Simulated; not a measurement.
# Mn_B (−2) in a 54-atom cell of BP (F-43m), part 2 of 2

How does the lattice of BP (F-43m) respond to Mn_B at charge −2, and which states lie at the filling edge? The model is a cell of 54 host atoms with 1 B taken out and 1 Mn put in.

Plane-wave PAW DFT, r2SCAN; relaxation and single points of a defect supercell at fixed charge in a uniform background.

So far: The starting structure; Relaxing the atoms, r2SCAN.

## Step 2: Relaxing the atoms, r2SCAN (continued)

Level of this step: plane-wave PAW DFT, r2SCAN; relaxation of all atoms of a defect supercell at fixed charge in a uniform background; PAW set soft_1.

Relaxation path:

```
step  energy less that of the first step (eV)  largest force component (eV/Å)
   1                                   0.0000                          2.2626
   2                                  -1.7646                          1.0869
   3                                  -2.1550                          0.1690
   4                                  -2.1601                          0.1394
   5                                  -2.1205                          0.3795
   6                                  -2.1665                          0.0255
   7                                  -2.1667                          0.0067
   8                                  -2.1667                          0.0029
```

Relaxation step 5 was tried and not accepted.

The atoms that moved most (Å, from the sites as typed, ahead of the random displacement, the mean shift of all atoms taken out):

```
atom      dx      dy      dz  length
 P22  -0.125  -0.123  -0.124   0.215
 P28   0.062  -0.035   0.061   0.094
 P24   0.062   0.060  -0.036   0.094
 P40  -0.037   0.060   0.062   0.094
Mn47  -0.051  -0.051  -0.051   0.088
 B41  -0.029  -0.010  -0.029   0.042
 B45  -0.030  -0.028  -0.009   0.042
 B29  -0.009  -0.029  -0.030   0.042
```

The largest force component ends at 0.0029 eV/Å, within the tolerance of 0.02 eV/Å. The energy fell by 2.17 eV, counted from the randomly displaced start.

Neighbours of Mn47 at the end:

```
atom  distance (Å)
 P28         2.087
 P24         2.088
 P40         2.088
 P22         2.091
 B41         3.177
 B29         3.177
 B45         3.177
 B37         3.221
  B5         3.221
 B51         3.221
 B35         3.222
  B9         3.223
 B25         3.223
```

## Step 3: Levels and charges at this geometry

This run also reports how far each state near the gap is spread, and the spin density at the nuclei.

Input file qm2_M2.point/input.yaml:

```yaml
crystal:
  checkpoint: "../qm2_M2.relax.run"
  host: checkpoint
total_charge: -2
basis:
  ecutwfc: 500
  xc_grid: 2
hamiltonian:
  xc: r2scan
  pseudopotentials: { kind: paw, paw: { folder: soft_1 } }
kpoints:
  mp_grid: { grid: [2, 2, 2], shift: [0.5, 0.5, 0.5] }
magnetization:
  spin_polarized: true
  initial_magnetization: 2
  spin_locking: { lock_magnetization: hard }
scf:
  occupations: { method: fixed }
  max_iter: 80
output:
  forces: true
  eigenvalues: true
  charged_corrections:
    epsilon: 9.31
    static_epsilon: 9.42
    defect_position: [0.666667, 0.333333, 0.666667]
  eigenstates: { localisation: true }
  populations: true
  efg: {}
checkpoint:
  read: "../qm2_M2.relax.run"
  write: "../qm2_M2.point.run"
  compress: false
  write_wavefunctions: false
  write_every: 100000
```

The run is started by

```bash
$ dft run input.yaml --threads 4 --pin off --max-ram 7536MiB --backend cpu --events-out ev --progress --plain --runs-dir out
```

Numbers of over 12 decimals in the logs are rounded to 6 here.

What it wrote:

```text
[...]
crystal.checkpoint: the structure is that of <dir>, a `relax` run, at its step 8: its result, under r2scan at a charge of -2 e; 54 atoms read, 1 with a starting moment; crystal.structure_sha256 for this input is
[...]
Crystal: 54 atoms, lattice volume = 630.129 Å³
Basis set: ecut = 500 eV, 16049 PW (Γ), exchange–correlation on 144×144×144 points (8 copies of the dense FFT grid, shifted against one another)
Bands: 170, of which v1, the nominal top of the filled ones, is band 115 counted from 1 (114 counted from 0)
Symmetry: 1 space group operations
[...]
k-points: 4 of 8 (time reversal used)
[...]
Stability of the state it starts from, as read at its close in the collinear treatment: not read, because the mixer in use, unlike msr1, does not test its closes by its own steps (another_mixer); its run was given moments
Starting moments: Σ|m| = 2 μB on 1 of 54 sites; this step starts from the density that it was given
[...]
SCF iter   1: F=—  HF=-28472.995412 eV  |F-HF|=—  |Δ(HF+E_count)|=         —  Δρ=1.56e-6 (↑1.38e-6 ↓1.56e-6)  dr2=4.52e-8  dr2_τ=2.07e-10  dr2_m=2.96e-10  M=2.000 μB ∫|m|=2.240 μB  β_m=1.20  ethr=6.22e-11  ⟨swp⟩=3.0  Hψ=3202  notcnv=0
[...]
SCF iter   2: F=-28472.995412 eV  HF=-28472.995412 eV  |F-HF|=1.40e-8  |Δ(HF+E_count)|=   1.38e-8  Δρ=1.25e-6 (↑1.25e-6 ↓1.17e-6)  dr2=3.10e-8  dr2_τ=1.39e-10  dr2_m=3.70e-10  M=2.000 μB ∫|m|=2.240 μB  ethr=1.97e-11  ⟨swp⟩=3.9  Hψ=2860  notcnv=0
SCF 1 converged in 2 iterations: F = -28472.995412 eV  dr2 = 3.10e-8
[...]
this state was not tested for a lower state beside it, because the mixer in use, unlike msr1, does not test its closes by its own steps (another_mixer; see scf.mixing.algorithm and scf.lower_state_search)
SCF converged after 2 iterations
Magnetization: 2.0000 μB (116.0000 up, 114.0000 down)
Absolute magnetization: 2.2450 μB (∫|ρ↑−ρ↓|, with the PAW one-centre terms)
[...]
Per-site moments (μB) at R_I (Å): [(0.00163433, 0.809682), (0.00483433, 0.800713), (0.00334768, 0.810305), [... 51 left out ...]
Free energy (F): -28472.995412 eV
[...]
Internal energy: -28472.995412 eV  (E = F + TS)
E sigma→0 (E₀):  -28472.995412 eV
Fermi energy:    11.246748 (↑ 11.274429, ↓ 10.478506) eV
[...]
--- Forces (eV/Å), atoms counted from 1 ---
  atom   1  B      0.00169961     0.00011768    -0.00171877
  atom   2  P      0.00002791    -0.00076019     0.00014228
  [... 2 atoms left out ...]
  atom   5  B     -0.00002889    -0.00064248     0.00049688
  [... 16 atoms left out ...]
  atom  22  P     -0.00016488     0.00107672     0.00053977
  [... 1 atom left out ...]
  atom  24  P      0.00172512     0.00034594    -0.00062413
  atom  25  B      0.00069216    -0.00000169     0.00056877
  [... 2 atoms left out ...]
  atom  28  P      0.00091600    -0.00045799     0.00131847
  [... 6 atoms left out ...]
  atom  35  B     -0.00060812    -0.00122915     0.00039033
  [... 1 atom left out ...]
  atom  37  B     -0.00042267     0.00036451    -0.00066288
  [... 2 atoms left out ...]
  atom  40  P     -0.00139232     0.00236352    -0.00019455
  [... 6 atoms left out ...]
  atom  47  Mn    -0.00089483    -0.00212513    -0.00097279
  [... 3 atoms left out ...]
  atom  51  B     -0.00101042     0.00013484    -0.00012073
  [... 3 atoms left out ...]
  max |Σ_I F_I| component: 4.05e-3 eV/Å
--- PAW observables at the nuclei: V_zz in 10²¹ V/m², potentials from the cell's mean, atoms counted from 1 ---
  [... 8 lines on atoms farther from the defect left out ...]
  atom   5  B  V_zz =    -0.246713   η = 0.7752   by run symmetry: allowed
            electrostatic potential = -326.254146 V   contact ρ = 485.266406 e/Å³   contact ρ_s (e/Å³): all electrons +0.061611, valence +0.058053
  [... 32 lines on atoms farther from the defect left out ...]
  atom  22  P  V_zz =    -9.430377   η = 0.0005   by run symmetry: allowed
[...]
atom  24  P  V_zz =    -6.906121   η = 0.0812   by run symmetry: allowed
[...]
atom  25  B  V_zz =    -0.249697   η = 0.7082   by run symmetry: allowed
[...]
atom  28  P  V_zz =    -6.932076   η = 0.0827   by run symmetry: allowed
[...]
atom  35  B  V_zz =    -0.243611   η = 0.7233   by run symmetry: allowed
[...]
atom  37  B  V_zz =    -0.244924   η = 0.7816   by run symmetry: allowed
[...]
atom  40  P  V_zz =    -6.898154   η = 0.0805   by run symmetry: allowed
[...]
atom  47  Mn V_zz =    -6.990612   η = 0.0192   by run symmetry: allowed
[...]
atom  51  B  V_zz =    -0.242000   η = 0.7426   by run symmetry: allowed
[...]
--- Charged-cell corrections in eV (Makov–Payne, q = -2.000 e, ε = 9.310 of the electrons, 9.420 with the ions) ---
[...]
E_corr1          = +1.042146  (monopole, q²α_M/2εL)
  F Makov-Payne    = n/a  (the rows are of the electrons' constant alone; dft place-levels tells what screens the charge)
[...]
--- Band table (eV; the first three rows and the last of 8) ---
[...]
[... further k-points left out ...]
--- Löwdin populations: 54 sites ---
  site symbol       q [e]    m [muB]
     0      B      3.6543     0.0049
     1      P      4.3092     0.0164
  [... 2 atoms left out ...]
     4      B      3.6864     0.0160
  [... 16 atoms left out ...]
    21      P      4.6511     0.1026
  [... 1 atom left out ...]
    23      P      4.5553    -0.0293
    24      B      3.6872     0.0173
  [... 2 atoms left out ...]
    27      P      4.5562    -0.0286
  [... 6 atoms left out ...]
    34      B      3.6849     0.0126
  [... 1 atom left out ...]
    36      B      3.6856     0.0142
  [... 2 atoms left out ...]
    39      P      4.5550    -0.0295
  [... 6 atoms left out ...]
    46     Mn     14.7080     1.2728
  [... 3 atoms left out ...]
    50      B      3.6847     0.0122
  [... 3 atoms left out ...]
  spilling = 0.009527 (of n_electrons = 230.000000)
```

Wall time 60 s (4 threads of Arm Neoverse V1, shared host); peak memory 3.1 GiB; 3.9 min of CPU time.

States next to the filling edge at the first k-point, on the run's own zero (eigenstates.tsv). The participation number counts the atoms that a state is spread over, of 54; bands count from 0.

```
spin  band  energy (eV)  occupation  participation  largest share on  share
down   108        8.414        1.00           21.8              Mn47   0.14
down   109        8.657        1.00           13.3              Mn47   0.19
down   110        9.089        1.00           39.2              Mn47   0.10
down   111        9.095        1.00           39.2              Mn47   0.10
down   112       10.114        1.00            2.7              Mn47   0.61
down   113       10.120        1.00            2.7              Mn47   0.61
down   114       11.238        0.00           48.0              Mn47   0.06
down   115       11.340        0.00           49.6              Mn47   0.03
down   116       11.341        0.00           49.6              Mn47   0.03
down   117       11.562        0.00           45.6               B27   0.03
down   118       11.567        0.00           45.6               B39   0.03
  up   110        8.954        1.00           44.0              Mn47   0.07
  up   111        8.954        1.00           44.1              Mn47   0.07
  up   112        9.543        1.00            2.3              Mn47   0.65
  up   113        9.548        1.00            2.3              Mn47   0.66
  up   114       10.653        1.00            6.9              Mn47   0.34
  up   115       11.274        1.00           49.8                P8   0.03
  up   116       11.301        0.00           49.7               P50   0.03
  up   117       11.358        0.00           48.1              Mn47   0.04
  up   118       11.512        0.00           45.8              Mn47   0.05
  up   119       11.526        0.00           44.8              Mn47   0.06
  up   120       11.645        0.00           47.3               P14   0.04
```

Under r2SCAN at the first k-point of a 2×2×2 shifted mesh, the highest filled state is spin up, spread over 50 of 54 atoms, and the lowest empty one, 0.04 eV below it, is spin down, spread over 48 of 54 atoms.

Löwdin populations of the atoms near the centre, and their excess over far atoms of the same element, which can also hold differences between inequivalent host sites (the log counts sites from 0):

```
atom  distance from the centre (Å)  electrons  excess
Mn47                          0.09     14.708       -
 P24                          2.05      4.555   0.239
 P40                          2.06      4.555   0.238
 P28                          2.06      4.556   0.240
 P22                          2.18      4.651   0.334
 B37                          3.22      3.686   0.029
  B5                          3.22      3.686   0.029
 B25                          3.22      3.687   0.030
```

The largest moments in the atoms' spheres: Mn47 1.03, B11 0.02, B43 0.02, B53 0.02, P22 0.01, P40 -0.01 μB.

Contact couplings A = (2/3) μ0 ge μB gN μN ρs / (2S h), for each element's most abundant magnetic isotope:

```
atom  isotope  distance from the centre (Å)  contact spin density (e/Å³)  A (MHz)
 P28      31P                          2.06                       -0.568    -76.2
 P24      31P                          2.05                       -0.566    -75.9
 P40      31P                          2.06                       -0.566    -75.9
  P4      31P                          4.93                        0.555     74.4
 P32      31P                          4.94                        0.545     73.2
 P20      31P                          4.93                        0.519     69.7
 P16      31P                          4.94                        0.499     66.9
 P34      31P                          4.93                        0.416     55.8
  P2      31P                          4.94                        0.379     50.8
 P22      31P                          2.18                       -0.303    -40.7
```

From the caveats of place-levels on the r2SCAN run of this state at a 2×2×2 shifted mesh, each cut to its opening words:

- charge −2 (2 μB): it parts from the run that its charge is read beside by 2 carriers, of which the mean alone is read, by the spins about the atoms: that is narrow, but one of [...]
- charge −2 (2 μB): its alignment with the host at atomic sites is doubtful: the mean over the far sites moves by +0.1637 eV from their farther parts to their nearer, more than [...]
- charge −2 (2 μB): its moments are held at its close (magnetization.spin_locking), by a field of 0.018 eV a Bohr magneton, and its energy and levels are of the state that this [...]
- charge −2 (2 μB): flagged: stability check not made

## Step 4: Outcome

```
charge                                                                 : −2
total moment                                                           : 2.00 μB, locked in the input
energy over the lowest state of this charge, uncorrected               : 0.05 eV
energy gained in the first finished relaxation of this state as set up : 2.17 eV, from the randomly displaced start
largest displacement from the ideal sites                              : 0.22 Å
neighbours of Mn47                                                     : P 2.09, P 2.09, P 2.09, P 2.09, B 3.18, B 3.18, B 3.18, B 3.22, B 3.22, B 3.22, B 3.22, B 3.22, B 3.22 Å
move of Mn47 off its site                                              : 0.09 Å
highest filled state at the first k-point                              : spin up, spread over 50 of 54 atoms
lowest empty state at the first k-point                                : 0.04 eV below it, spin down, spread over 48 of 54 atoms
largest moment in an atom's sphere                                     : 1.03 μB on Mn47
```

In words: At charge −2 the cell relaxes by 2.17 eV from its start (a figure that depends in part on that start) in its first finished relaxation; after the last one (r2SCAN) atoms stand up to 0.22 Å from the ideal sites; at the first k-point the highest filled state is spread over 50 of 54 atoms and the lowest empty one lies 0.04 eV below it. place-levels (r2SCAN) holds charge −2 at 0 μB (lowest), 2 μB (0.08 eV over the lowest) and 4 μB (0.11 eV over the lowest), and puts (−1/−2) at 1.41 eV (with band filling) (no change of the lowest state) above the valence top, with a gap of 1.41 eV. Another run of this charge, with another spin or start, lies 0.05 eV lower under r2SCAN at a 2×2×2 shifted mesh, a margin that sampling or further relaxation can turn. The energy fell by 2.167 eV from the randomly displaced start; against the sites as typed, P22 ends farthest off, by 0.22 Å, once the mean shift is taken out. Keep in mind: r2SCAN makes the gap too small and tends to spread out bound carriers.

[Logs are printed without paths, hosts, clocks, repeated set-up lines and the standing remarks that a program may print on its own settings, such as how far it seeks lower states.]

[Hosts, paths, dates, database ids (printed as entryN), source tags and the programs' standing remarks are cut or masked in the printed files.]

[A defect's name tells the site on which it was built; relaxed atoms can leave that site.]

[For some hosts the program warned that the k-mesh of the response run may be too coarse for force constants and the static dielectric constant; such warnings are not shown here.]
